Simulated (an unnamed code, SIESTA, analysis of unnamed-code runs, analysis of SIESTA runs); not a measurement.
# Levels of H_i (on a bond, by Br) in LiBr (Fm-3m), rung by rung (SIESTA and the unnamed code), part 2 of 2

Question: at which Fermi levels does H_i (on a bond, by Br) in LiBr (Fm-3m) change its charge, and how much of the answer depends on the basis, the k-points and the program? The model is a cell of 54 host atoms with 1 H put in.

SIESTA and the unnamed code ; SIESTA numerical-orbital DFT, PBEsol, DZP basis, PseudoDojo 0.4.1 potentials converted to PSML; charged supercells in a uniform background, point-charge correction with alignment at far sites.

So far. Step 3 (Relaxing each charge state): Against the host's sites the lattice moves most at charge −1 (0.91 Å); the smallest move among the states is 0.49 Å. Step 4 (Corrections and levels): So at this level: (+1/0) at 2.50 eV (2.70 without the correction) and (0/−1) at 3.45 eV (3.20 without the correction), in a gap of 5.54 eV.

## Step 5: SIESTA, PBEsol, DZP, 2×2×2

The k-points change from one point at (¼, ¼, ¼) to 2×2×2 shifted by half a step on the same structures. A defect state disperses through its periodic images, and a carrier in a host band fills it differently at other k-points; both move the energies of the states that hold these electrons.

Contents of defect.fdf:

```
SystemName                      Li27HBr27
SystemLabel                     defect
NumberOfSpecies                 3
NumberOfAtoms                   55
%block ChemicalSpeciesLabel
  1    3 Li
  2   35 Br
  3    1 H
%endblock ChemicalSpeciesLabel
LatticeConstant                 1.0 Ang
%block LatticeVectors
     0.001944000     8.040639000     8.040639000
     8.040639000     0.001944000     8.040639000
     8.040639000     8.040639000     0.001944000
%endblock LatticeVectors
AtomicCoordinatesFormat         Fractional
%block AtomicCoordinatesAndAtomicSpecies
    -0.001804445     0.001503306     0.002239495  1
     0.171437425     0.163768270     0.164099916  2
[... 25 atom lines left out ...]
     0.442836225     0.556080477     0.556795767  2
     0.368713398     0.344727415     0.631676976  1
[... 3 atom lines left out ...]
     0.366847586     0.632281964     0.346180177  1
[... 11 atom lines left out ...]
     0.686457787     0.315541239     0.309437761  1
[... 5 atom lines left out ...]
     0.653474120     0.632775238     0.346833801  1
[... 3 atom lines left out ...]
     0.588012600     0.407431050     0.413563762  3
%endblock AtomicCoordinatesAndAtomicSpecies
%block kgrid.MonkhorstPack
    2   0   0  0.50
    0   2   0  0.50
    0   0   2  0.50
%endblock kgrid.MonkhorstPack
XC.Functional                   GGA
XC.Authors                      PBEsol
PAO.BasisSize                   DZP
PAO.EnergyShift                 0.02 Ry
Mesh.Cutoff                     300 Ry
%block PAO.PolarizationScheme
  Li non-perturbative
%endblock PAO.PolarizationScheme
NetCharge                       -1.0
OccupationFunction              FD
ElectronicTemperature           0.01 eV
MaxSCFIterations                150
SCF.MustConverge                true
SCF.Mixer.Method                Pulay
SCF.Mixer.Weight                0.2
SCF.Mixer.History               10
SCF.DM.Tolerance                1.0e-4
SCF.H.Tolerance                 1.0e-3 eV
WriteForces                     true
Charge.Mulliken                 end
SaveRho                         true
SaveElectrostaticPotential      true
Charge.Hirshfeld                end
Charge.Voronoi                  end
```

Run with:

```
OMP_NUM_THREADS=1 siesta defect.fdf > defect.out
```

On the kept structures the largest force at this level is 0.10 eV/Å, so they are close to rest here too.

By state, in eV; the first energy still holds the atoms taken out or put in:

```tsv
charge	moment (μB)	energy over the host, electrons at the valence top	point-charge term	potential shift at far sites	its spread	correction
−1	0	-9.450	0.163	-0.091	0.068	0.254
0	1	-12.738	0.000	-	-	0.000
+1	0	-15.469	0.163	0.039	0.099	0.201
```

Against the first level the gap goes from 5.54 to 5.54 eV, and the level that moves most, (0/−1), from 3.45 to 3.54 eV. Both gaps come from the dense mesh of the unit cell, so this step does not test the gap.

## Step 6: unnamed code, plane waves, PBEsol, k = ¼

Atom-centred orbitals carry an error that no single cutoff controls. Plane waves with PAW potentials have none of it, so this rung gives the same functional near its basis-set limit; host and defect cells are relaxed again from the structures above. The defect cells stay at one point at (¼, ¼, ¼).

Contents of input.yaml:

```yaml
crystal:
  lattice:
    - [0.001944, 8.040639, 8.040639]
    - [8.040639, 0.001944, 8.040639]
    - [8.040639, 8.040639, 0.001944]
  atoms:
    - { symbol: Li, position: [0.0037773093, -0.0043203981, -0.0042282189] }
    - { symbol: Br, position: [0.1660491104, 0.1663869762, 0.1663773975] }
[... 19 atom lines left out ...]
    - { symbol: Br, position: [0.5047438232, 0.1717867948, 0.4951275858] }
[... 5 atom lines left out ...]
    - { symbol: Br, position: [0.488486061, 0.5106204995, 0.5122555907] }
[... 11 atom lines left out ...]
    - { symbol: Br, position: [0.826978338, 0.1727950408, 0.4949480769] }
[... 3 atom lines left out ...]
    - { symbol: Br, position: [0.8270679985, 0.4950937166, 0.1728135455] }
    - { symbol: Li, position: [0.6996432801, 0.2990599765, 0.2981716482] }
[... 9 atom lines left out ...]
    - { symbol: H, position: [0.5820725526, 0.4197683477, 0.423346416] }
total_charge: 1
basis:
  ecutwfc: 420
  xc_grid: 2
hamiltonian:
  xc: pbesol
kpoints:
  mp_grid: { grid: [1, 1, 1], shift: [0.25, 0.25, 0.25] }
scf:
  occupations: { method: fermi_dirac, width: 0.01 }
  max_iter: 200
output:
  forces: true
  eigenvalues: unsolved
  write_density: true
  write_potential: true
  volumetric_format: npy
relax:
  f_tol: 0.04
  max_steps: 70
```

Run with:

```
dft run input.yaml --threads 1 --pin off --max-ram 3768MiB --backend cpu --events-out ev --progress --plain --runs-dir out
```

Run time: 5.6 min. Hardware: 1 thread; peak memory 1.3 GiB.

```tsv
charge	moment (μB)	outcome	structures computed	largest displacement of a host atom from its site (Å)	lowest empty less highest filled level (eV)	time
+1	0	converged	12	0.40	4.39	5.6 min
−1	0	converged	16	0.70	3.91	7.4 min
0	1	converged	12	0.14	1.47	13 min
```

The new relaxations moved atoms by at most 1.81 Å, enough that the two programs may not describe the same structure in every state.

By state, in eV; the first energy still holds the atoms taken out or put in:

```tsv
charge	moment (μB)	energy over the host, electrons at the valence top	point-charge term	potential shift at far sites	its spread	correction
−1	0	-10.950	0.163	0.029	0.074	0.134
0	1	-13.110	0.000	-	-	0.000
+1	0	-16.239	0.163	0.024	0.069	0.187
```

Against the first level the gap goes from 5.54 to 5.11 eV, and the level that moves most, (0/−1), from 3.45 to 2.29 eV; the structures changed too, so the states may differ in kind. Charge 0 is not the lowest at any Fermi level, so the levels next to it are not crossed: the charge changes at (+1/−1), 2.62 eV.

## Step 7: Side by side

Gap and levels in eV, each above its own valence top, and the processor time of the defect runs (shared machines):

```tsv
level of method	gap	(+1/0)	(0/−1)	runs	core time
SIESTA, PBEsol, DZP, k = ¼	5.54	2.50	3.45	relaxations	–
SIESTA, PBEsol, DZP, 2×2×2	5.54	2.53	3.54	single points	–
unnamed code, plane waves, PBEsol, k = ¼	5.11	2.94	2.29	relaxations	26 min
```

Formation energies in eV with the Fermi level at the valence top and the elements as references, each run at its own level:

```tsv
level of method	+1	0	−1
SIESTA, PBEsol, DZP, k = ¼	0.15	2.65	6.11
SIESTA, PBEsol, DZP, 2×2×2	0.16	2.69	6.23
unnamed code, plane waves, PBEsol, k = ¼	-0.44	2.50	4.79
```

## Step 8: Results

```yaml
gap_of_the_host_siesta_pbesol: 5.54 eV
largest_difference_in_a_level_orbitals_against_plane_waves: 1.16 eV
difference_in_the_gap_orbitals_less_plane_waves: 0.43 eV
formation_energy_orbitals_less_plane_waves: 0.15 to 1.31 eV
largest_shift_of_a_level_that_keeps_clear_of_the_band_edges_siesta_pbesol_dzp_2x2x2: 0.09 eV
level_plus_1_over_0_siesta_pbesol_dzp_k: 2.50 eV above the valence top
level_0_minus_1_siesta_pbesol_dzp_k: 3.45 eV above the valence top
level_plus_1_minus_1_dft_plane_waves_pbesol_k: 2.62 eV above the valence top
```

**Reading.** At the level trusted most (unnamed code, plane waves, PBEsol, k = ¼) the charge changes at 2.62 eV (+1/−1) above the valence top, in a gap of 5.11 eV. Orbitals and plane waves agree on the levels within 1.16 eV ((0/−1) differs most) and on the gap within 0.43 eV; for the levels that is more than basis and potentials usually give: a state may differ in structure or in where its carrier sits. Formation energies differ by 0.15 to 1.31 eV. Going to PBEsol, DZP, 2×2×2 moves the levels that keep clear of the band edges by at most 0.09 eV. Only the charges −1, 0 and +1 were placed; others may be stable too. With an energy shift of 0.02 Ry the orbitals are short, and the error of so confined a basis cancels only in part between crystal, metal and molecule, so SIESTA's formation energies here are rough. What this leaves open: one k-point off the zone centre stands for the whole zone; PBEsol makes the gap too small and tends to spread out bound carriers.

[Logs are printed without paths, hosts, clocks, repeated set-up lines and the standing remarks that a program may print on its own settings, such as how far it seeks lower states.]

[Hosts, paths, dates, database ids (printed as entryN), source tags and the programs' standing remarks are cut or masked in the printed files.]

[For some hosts the program warned that the k-mesh of the response run may be too coarse for force constants and the static dielectric constant; such warnings are not shown here.]

[Charge tables in the logs are Mulliken or Hirshfeld populations, whose sizes and signs can differ; where basis functions stand at a vacancy, SIESTA counts their charge against the missing atom's valence.]

[In relaxation paths of CP2K, step 0 can be the structure after the first move, since the trajectory file begins there, and the last row can be the final structure solved once more.]
